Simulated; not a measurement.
## H_i (antibonding, by B) (0) in a 96-atom cell of B (R-3m)

Aim: the structure, spin and electronic states of H_i (antibonding, by B) in B (R-3m) with charge 0. The model is a cell of 96 host atoms with 1 H put in.

Main program and level: unnamed code; plane-wave PAW DFT, PBEsol, HSE06 and PBE0; relaxation and single points of a defect supercell.

Report form: the programs' logs are mostly left out.

In doubt: a hybrid run on one k-point (steps 3, 4), which bears on gaps, levels and energies.

## 1. The structure

The cell holds 97 atoms: 96 B and 1 H. Its edges and angles: a = 10.057 Å, b = 10.057 Å, c = 10.057 Å, α = 58.0°, β = 58.0°, γ = 58.0°. It derives from B (space group R-3m). Nearest the centre at fractional (0.808, 0.544, 0.250): H97 at 0.01 Å, B81 at 1.17 Å, B54 at 1.50 Å, B80 at 1.58 Å, B60 at 1.64 Å, B58 at 1.95 Å, B52 at 2.01 Å, B26 at 2.27 Å.

The host's dielectric constants go in as inputs: (10.40, 10.40, 7.74) for the electrons alone, (10.58, 10.58, 7.78) with the ions, from a response run on this crystal (DFPT, PBEsol) at that run's own cell.

The cell's shortest repeat is 9.8 Å.

The total moment is held at 1 μB.

## 2. Relaxation, PBEsol

Each atom starts 0.05 Å or so off its site in a random direction. Forces are taken at one point at (¼, ¼, ¼). The electron count is odd, so at least one spin is unpaired; this run locks the moment at 1 μB.

q0_M1.relax/input.yaml reads:

```yaml
crystal:
  lattice:
    - [2.43814393, 1.40766305, 4.16643309]
    - [-2.43814393, 1.40766305, 4.16643309]
    - [0.0, -2.8153261, 4.16643309]
  atoms:
    - { symbol: B, position: [0.010617, 0.653823, 0.010617] }
    - { symbol: B, position: [0.010617, 0.010617, 0.653823] }
    - { symbol: B, position: [0.653823, 0.010617, 0.010617] }
    - { symbol: B, position: [0.346177, 0.989383, 0.989383] }
    - { symbol: B, position: [0.989383, 0.346177, 0.989383] }
    - { symbol: B, position: [0.989383, 0.989383, 0.346177] }
    - { symbol: B, position: [0.221588, 0.629808, 0.221588] }
    - { symbol: B, position: [0.221588, 0.221588, 0.629808] }
    - { symbol: B, position: [0.629808, 0.221588, 0.221588] }
    - { symbol: B, position: [0.370192, 0.778412, 0.778412] }
    - { symbol: B, position: [0.778412, 0.370192, 0.778412] }
    - { symbol: B, position: [0.778412, 0.778412, 0.370192] }
  supercell: [2, 2, 2]
  defects:
    - { interstitial: { symbol: H, position: [0.809338, 0.54359, 0.249125] } }
basis:
  ecutwfc: 420
  xc_grid: 2
hamiltonian:
  xc: pbesol
  pseudopotentials: { kind: paw, paw: { folder: soft_1 }, xc_functional: pbe }
kpoints:
  mp_grid: { grid: [1, 1, 1], shift: [0.25, 0.25, 0.25] }
magnetization:
  spin_polarized: true
  initial_magnetization: 1
  spin_locking: { lock_magnetization: hard }
scf:
  occupations: { method: fixed }
  max_iter: 80
output:
  forces: true
  charged_corrections:
    epsilon: [10.4, 10.4, 7.74]
    static_epsilon: [10.58, 10.58, 7.78]
    defect_position: [0.808425, 0.544101, 0.249636]
relax:
  f_tol: 0.02
  max_steps: 60
  random_displacement: { amplitude: 0.05, seed: 1722 }
checkpoint:
  write: "../q0_M1.relax.run"
  compress: false
  write_wavefunctions: true
  write_every: 100000
```

Launch:

```
> dft run input.yaml --threads 4 --pin off --max-ram 14131MiB --backend cpu --events-out ev --progress --plain --runs-dir out
```

Run time: 2.8 min. Hardware: 4 threads of Arm Neoverse V2, shared host; peak memory 2 GiB; 11 min of CPU time.

Step by step:

```
step  energy less that of the first step (eV)  largest force component (eV/Å)
   1                                   0.0000                          2.5349
   2                                  -2.2225                          1.2917
   3                                  -3.2840                          0.6884
   4                                  -3.4506                          0.6746
   5                                  -3.5990                          0.2848
   6                                  -3.6747                          0.2449
   7                                  -3.7198                          0.1454
   8                                  -3.7484                          0.1621
   9                                  -3.7414                          0.2011
  10                                  -3.7598                          0.0718
  11                                  -3.7611                          0.1336
  12                                  -3.7628                          0.0592
  13                                  -3.7645                          0.0180
  14                                  -3.7645                          0.0179
```

Relaxation step 9 was tried and not accepted.

The atoms that moved most (Å, from the sites as typed, ahead of the random displacement, the mean shift of all atoms taken out):

```
atom      dx      dy      dz  length
 H97  -0.761   0.711   0.693   1.251
 B81   0.063   0.023   0.105   0.124
 B54   0.113   0.008   0.023   0.115
 B89   0.073   0.074   0.023   0.107
 B79  -0.057  -0.068  -0.052   0.102
 B80  -0.076  -0.033  -0.052   0.097
 B35  -0.027  -0.067  -0.029   0.078
 B16   0.063   0.025  -0.018   0.070
```

The largest force component ends at 0.0179 eV/Å, within the tolerance of 0.02 eV/Å. The energy fell by 3.76 eV, counted from the randomly displaced start.

Neighbours of H97 at the end:

```
atom  distance (Å)
 B81         1.284
 B89         2.020
 B54         2.026
 B79         2.056
 B80         2.060
 B25         2.428
 B26         2.433
 B84         2.512
 B83         2.515
```

## 3. Relaxing the atoms, HSE06

A change of functional changes the forces, most of all where a carrier localises, so the structure is relaxed again under HSE06.

q0_M1.hrelax/input.yaml reads:

```yaml
crystal:
  checkpoint: "../q0_M1.relax.run"
  host: checkpoint
basis:
  ecutwfc: 420
  xc_grid: 2
hamiltonian:
  xc: hse06
  pseudopotentials: { kind: paw, paw: { folder: soft_1 } }
kpoints:
  mp_grid: { grid: [1, 1, 1], shift: [0.25, 0.25, 0.25] }
magnetization:
  spin_polarized: true
  initial_magnetization: 1
  spin_locking: { lock_magnetization: hard }
scf:
  occupations: { method: fixed }
  max_iter: 80
output:
  forces: true
  charged_corrections:
    epsilon: [10.4, 10.4, 7.74]
    static_epsilon: [10.58, 10.58, 7.78]
    defect_position: [0.808425, 0.544101, 0.249636]
relax:
  f_tol: 0.03
  max_steps: 40
  escape_saddle: false
checkpoint:
  read: "../q0_M1.relax.run"
  write: "../q0_M1.hrelax.run"
  compress: false
  write_wavefunctions: true
  write_every: 100000
```

Elapsed: 37 min, on 4 threads; peak memory 3.3 GiB.

Step by step:

```
step  energy less that of the first step (eV)  largest force component (eV/Å)
   1                                   0.0000                          0.2446
   2                                  -0.0226                          0.1726
   3                                  -0.0353                          0.1880
   4                                  -0.0427                          0.1976
   5                                  -0.0632                          0.2386
   6                                  -0.0753                          0.5133
   7                                  -0.0837                          0.0944
   8                                  -0.0837                          0.0937
   9                                  -0.0852                          0.0383
  10                                  -0.0853                          0.0341
  11                                  -0.0856                          0.0076
```

The atoms that moved most (Å):

```
atom      dx      dy      dz  length
 H97  -0.171  -0.111  -0.389   0.439
 B81   0.146   0.083  -0.016   0.168
 B79  -0.064  -0.041   0.015   0.077
 B80  -0.067  -0.031   0.017   0.075
 B36  -0.052  -0.001   0.007   0.053
 B35  -0.027  -0.044   0.007   0.052
 B54   0.027   0.024   0.006   0.037
 B58  -0.026   0.020   0.016   0.037
```

The largest force component ends at 0.0076 eV/Å, within the tolerance of 0.03 eV/Å. The energy fell by 0.09 eV.

Neighbours of H97 at the end:

```
atom  distance (Å)
 B81         1.235
 B80         1.736
 B79         1.748
 B54         2.239
 B89         2.243
 B52         2.529
 B88         2.541
 B60         2.597
 B95         2.603
```

## 4. Levels and charges at this geometry

This run also reports how far each state near the gap is spread, and the spin density at the nuclei.

q0_M1.hyb/input.yaml reads:

```yaml
crystal:
  checkpoint: "../q0_M1.hrelax.run"
  host: checkpoint
basis:
  ecutwfc: 420
  xc_grid: 2
hamiltonian:
  xc: hse06
  pseudopotentials: { kind: paw, paw: { folder: soft_1 } }
kpoints:
  mp_grid: { grid: [1, 1, 1], shift: [0.25, 0.25, 0.25] }
magnetization:
  spin_polarized: true
  initial_magnetization: 1
  spin_locking: { lock_magnetization: hard }
scf:
  occupations: { method: fixed }
  max_iter: 80
output:
  forces: true
  charged_corrections:
    epsilon: [10.4, 10.4, 7.74]
    static_epsilon: [10.58, 10.58, 7.78]
    defect_position: [0.808425, 0.544101, 0.249636]
  eigenvalues: true
  eigenstates: { localisation: true }
  populations: true
  efg: {}
  write_density: true
  write_potential: true
  volumetric_format: npy
checkpoint:
  read: "../q0_M1.hrelax.run"
  write: "../q0_M1.hyb.run"
  compress: false
  write_wavefunctions: false
  write_every: 100000
```

The job ended after 3.6 min (4 threads; peak memory 2.9 GiB; 14 min of CPU time).

States next to the filling edge at the first k-point, on the run's own zero (eigenstates.tsv). The participation number counts the atoms that a state is spread over, of 97; bands count from 0.

```
spin  band  energy (eV)  occupation  participation  largest share on  share
down   138        7.304        1.00           54.2               B16   0.04
down   139        7.586        1.00           43.2               B50   0.03
down   140        7.595        1.00           45.1               B73   0.04
down   141        7.600        1.00           43.1               B16   0.05
down   142        8.429        1.00           72.5               B34   0.02
down   143        8.704        1.00           67.8               B33   0.02
down   144       10.494        0.00           19.9               B79   0.12
down   145       11.101        0.00           84.0                B8   0.02
down   146       11.102        0.00           85.5               B35   0.02
down   147       11.133        0.00           85.9               B82   0.02
down   148       11.261        0.00           65.6               B21   0.03
  up   139        7.568        1.00           41.8               B62   0.04
  up   140        7.577        1.00           43.0               B28   0.05
  up   141        7.585        1.00           43.8                B6   0.04
  up   142        8.414        1.00           70.3               B34   0.02
  up   143        8.693        1.00           66.0               B33   0.02
  up   144        9.030        1.00           15.4               B79   0.13
  up   145       11.082        0.00           84.1               B43   0.02
  up   146       11.086        0.00           83.8               B35   0.02
  up   147       11.113        0.00           88.9               B82   0.02
  up   148       11.226        0.00           64.1               B82   0.03
  up   149       11.334        0.00           81.8               B36   0.02
```

Under HSE06 at one point at (¼, ¼, ¼), the highest filled state is spin up, spread over 15 of 97 atoms, and the lowest empty one, 1.46 eV above it, is spin down, spread over 20 of 97 atoms.

Valence electrons by atom (Löwdin), nearest atoms first, with the excess over far atoms of the same element, which can also hold differences between inequivalent host sites (the log counts sites from 0):

```
atom  distance from the centre (Å)  electrons  excess
 H97                          1.14      0.804       -
 B81                          1.19      3.052   0.072
 B54                          1.64      3.006   0.026
 B60                          1.65      2.951  -0.029
 B80                          1.74      2.961  -0.018
 B58                          1.91      2.929  -0.051
 B52                          1.98      3.035   0.055
 B26                          2.31      3.036   0.057
```

The largest moments in the atoms' spheres: B79 0.10, B80 0.10, H97 0.08, B81 0.03, B35 0.02, B36 0.02 μB.

Contact couplings A = (2/3) μ0 ge μB gN μN ρs / (2S h), for each element's most abundant magnetic isotope:

```
atom  isotope  distance from the centre (Å)  contact spin density (e/Å³)  A (MHz)
 H97       1H                          1.14                        0.453    300.3
 B79      11B                          2.62                        0.841    178.8
 B80      11B                          1.74                        0.825    175.3
 B81      11B                          1.19                        0.536    114.0
  B7      11B                          2.89                        0.136     28.9
 B44      11B                          3.75                        0.136     28.9
 B35      11B                          3.46                        0.130     27.7
 B36      11B                          4.02                        0.127     27.0
 B64      11B                          3.77                       0.0465      9.9
  B9      11B                          4.70                       0.0463      9.8
```

Spin density in the bc plane at fractional x = 0.808, through the centre, with atoms of B and H within 0.45 Å of it.

Values in e/Å³, 13 rows by 16 columns, each cell a mean:
```
0.00 0.00 0.00 0.00 0.00 0.00 0.00 0.00 0.00 0.00 0.00 0.00 0.00 0.00 0.00 0.00
0.00 0.00 0.00 0.00 0.00 0.00 0.00 0.00 0.00 0.00 0.00 0.00 0.00 0.00 0.00 0.00
0.00 0.00 0.00 0.00 0.00 0.00 0.00 0.00 0.00 0.00 0.00 0.00 0.00 0.00 0.00 0.00
0.00 0.00 0.00 0.00 0.00 0.00 0.00 0.00 0.00 0.00 0.00 0.00 0.00 0.00 0.00 0.00
0.00 0.00 0.00 0.00 0.00 0.00 0.00 0.00 0.00 0.00 0.00 0.00 0.00 0.00 0.00 0.00
0.00 0.00 0.00 0.00 0.00 0.00 0.00 0.00 0.00 0.00 0.00 0.00 0.00 0.00 0.00 0.00
0.00 0.00 0.00 0.00 0.00 0.00 0.00 0.00 0.00 0.00 0.00 0.00 0.00 0.00 0.00 0.00
0.00 0.00 0.00 0.00 0.00 0.00 0.00 0.00 0.00 0.00 0.00 0.00 0.00 0.00 0.00 0.00
0.00 0.00 0.00 0.00 0.00 0.00 0.00 0.00 0.00 0.00 0.00 0.00 0.00 0.00 0.00 0.00
0.00 0.00 0.00 0.00 0.00 0.00 0.00 0.00 0.00 0.02 0.02 0.01 0.00 0.00 0.00 0.00
0.00 0.00 0.00 0.00 0.00 0.00 0.00 0.00 0.01 0.08 0.17 0.07 0.01 0.00 0.00 0.00
0.00 0.00 0.00 0.00 0.00 0.00 0.00 0.00 0.00 0.03 0.13 0.08 0.01 0.00 0.00 0.00
0.00 0.00 0.00 0.00 0.00 0.00 0.00 0.00 0.00 0.00 0.01 0.01 0.00 0.00 0.00 0.00
```
Columns run along b (10.1 Å), rows up along c (10.1 Å). Atoms in or near the plane, at fractional coordinates: B at (0.00, 0.01), B at (0.11, 0.11), B at (0.00, 0.51), B at (0.11, 0.61), B at (0.50, 0.01), B at (0.60, 0.10), B at (0.51, 0.50), B at (0.61, 0.61), H at (0.69, 0.19).

Valence density in the bc plane at fractional x = 0.808, through the centre, with atoms of B and H within 0.45 Å of it. It is the smooth field of the valence electrons, not physical close to the nuclei.

Ten even steps from '0' (0.30 × 1e-1 e/Å³) to '9' (9.35 × 1e-1 e/Å³), each cell a mean:
```
8666654211114787655542101247
4444455421112345444444211123
1222234543211112222345432111
0000012455321000000124553210
0000000235532100000001354321
2110000013553211100000134432
4331000001355443210000013444
6664210000245666542100002456
7865521000135678655210001356
7875652000125678856420001356
7888763100135677887531001357
6777753210125866776532101368
8766654210114787666542101247
5544454321112355444544211123
2222234443211122222345431111
0000012455321000001124553210
0000000135532100000002355321
1110000013553211110000135432
4331000001344433344200013444
6654210000234555689620002455
7865521000124566679831001356
7875642000124667767631001356
7788753100135667776421001367
6777653110126866765431001368
```
Columns run along b (10.1 Å), rows up along c (10.1 Å). Atoms in or near the plane, at fractional coordinates: B at (0.00, 0.01), B at (0.11, 0.11), B at (0.00, 0.51), B at (0.11, 0.61), B at (0.50, 0.01), B at (0.60, 0.10), B at (0.51, 0.50), B at (0.61, 0.61), H at (0.69, 0.19).

Electrostatic potential energy in the bc plane at fractional x = 0.808, through the centre, with atoms of B and H within 0.45 Å of it. With pseudopotentials it is smooth inside the atoms' cores, unlike the true potential.

Ten even steps from '0' (-31 eV) to '9' (13 eV), each cell a mean:
```
2158777899998631488788999986
8778755789999987788667899999
9999876788999999999877889999
9999998888899999999988888999
9999999998889999999999988899
9999999998778899999999987789
8889999999756788899999997568
7535899999876775358999998767
7400389999988874003799999888
7620058999997676100589999876
1464258999995115632589999851
0057778999997100577789999971
2147777899998621478788999986
8678765789999976788667899999
9999876788999999998767889999
9999998888899999999988888999
9999999998889999999999988899
9999999998778999999999987789
8889999999866888888899997668
7435899999977886456689998767
7300389999988885104689999888
7610058999997667301689999875
1564368999995114754689999850
0168778999997200588889999961
```
Columns run along b (10.1 Å; values clipped at the 3rd and 97th percentile), rows up along c (10.1 Å). Atoms in or near the plane, at fractional coordinates: B at (0.00, 0.01), B at (0.11, 0.11), B at (0.00, 0.51), B at (0.11, 0.61), B at (0.50, 0.01), B at (0.60, 0.10), B at (0.51, 0.50), B at (0.61, 0.61), H at (0.69, 0.19).

## 5. Single point on the relaxed structure, PBE0

PBE0 on the same structure is run to see how far the result rests on the functional; the sampling changes too, to a 2×2×2 shifted mesh, so differences hold both changes.

The sampling is now a 2×2×2 shifted mesh.

q0_M1.hyb2/input.yaml reads:

```yaml
crystal:
  checkpoint: "../q0_M1.hrelax.run"
  host: checkpoint
basis:
  ecutwfc: 420
  xc_grid: 2
hamiltonian:
  xc: pbe0
  pseudopotentials: { kind: paw, paw: { folder: soft_1 } }
kpoints:
  mp_grid: { grid: [2, 2, 2], shift: [0.5, 0.5, 0.5] }
magnetization:
  spin_polarized: true
  initial_magnetization: 1
  spin_locking: { lock_magnetization: hard }
scf:
  occupations: { method: fixed }
  max_iter: 80
output:
  forces: true
  charged_corrections:
    epsilon: [10.4, 10.4, 7.74]
    static_epsilon: [10.58, 10.58, 7.78]
    defect_position: [0.808425, 0.544101, 0.249636]
  eigenvalues: true
checkpoint:
  read: "../q0_M1.hrelax.run"
  write: "../q0_M1.hyb2.run"
  compress: false
  write_wavefunctions: false
  write_every: 100000
```

Wall time 22 min (4 threads); peak memory 11 GiB; 87 min of CPU time.

Under PBE0 at a 2×2×2 shifted mesh the largest force component on this structure is 0.27 eV/Å, so it isn't at rest in these settings. Filled and empty levels lie 2.17 eV apart.

The largest moments in the atoms' spheres: B79 0.10, B80 0.10, H97 0.08, B81 0.04, B35 0.02, B36 0.02 μB.

From the caveats of place-levels on the PBE0 run of this state at a 2×2×2 shifted mesh, each cut to its opening words:

- charge 0 (1 μB): its sublattices stand up to 0.0110 Å off the host's, which by the two runs' forces adds about -0.01 eV to its energy against the host's, and moves the band [...]
- charge 0 (1 μB): its displacements don't fall off away from the defect: farther atoms stand 0.019 Å off the host's places
- charge 0 (1 μB): flagged: stability check not made

## 6. Summary of results

```json
{"charge": "0", "total moment": "1.00 μB, locked in the input", "energy gained in the first finished relaxation of this state as set up": "3.76 eV, from the start as set up", "largest displacement from the places given at the start (HSE06)": "1.16 Å, counted against the far atoms", "neighbours of H97 (HSE06)": "B 1.24, B 1.74, B 1.75, B 2.24, B 2.24, B 2.53, B 2.54 Å", "highest filled state at the first k-point": "spin up, spread over 15 of 97 atoms", "lowest empty state at the first k-point": "1.46 eV above it, spin down, spread over 20 of 97 atoms", "largest moment in an atom's sphere": "0.10 μB on B79, 2.6 Å from the centre; 1 other comes within a tenth of that", "largest contact hyperfine coupling": "300 MHz (1H, H97)"}
```

At charge 0 the cell relaxes by 3.76 eV from its start (a figure that depends in part on that start) in its first finished relaxation; after the last one (HSE06) atoms stand up to 1.16 Å from the places given at the start; at the first k-point the highest filled state is spread over 15 of 97 atoms and the lowest empty one lies 1.46 eV above it. place-levels (PBE0) holds charge 0 at 1 μB. The energy fell by 3.764 eV from the randomly displaced start; against the sites as typed, H97 ends farthest off, by 1.25 Å, once the mean shift is taken out. H97 ends 1.25 Å from where it was put, so the defect's name tells the start alone. Under HSE06, first to last step the energy falls by 0.086 eV; the largest move, 0.44 Å, is that of H97. What this leaves open: the structures are those of HSE06; force components of up to 0.27 eV/Å remain in a run at the final settings.

[Logs are printed without paths, hosts, clocks, repeated set-up lines and the standing remarks that a program may print on its own settings, such as how far it seeks lower states.]

[Hosts, paths, dates, database ids (printed as entryN), source tags and the programs' standing remarks are cut or masked in the printed files.]

[A defect's name tells the site on which it was built; relaxed atoms can leave that site.]

[For some hosts the program warned that the k-mesh of the response run may be too coarse for force constants and the static dielectric constant; such warnings are not shown here.]
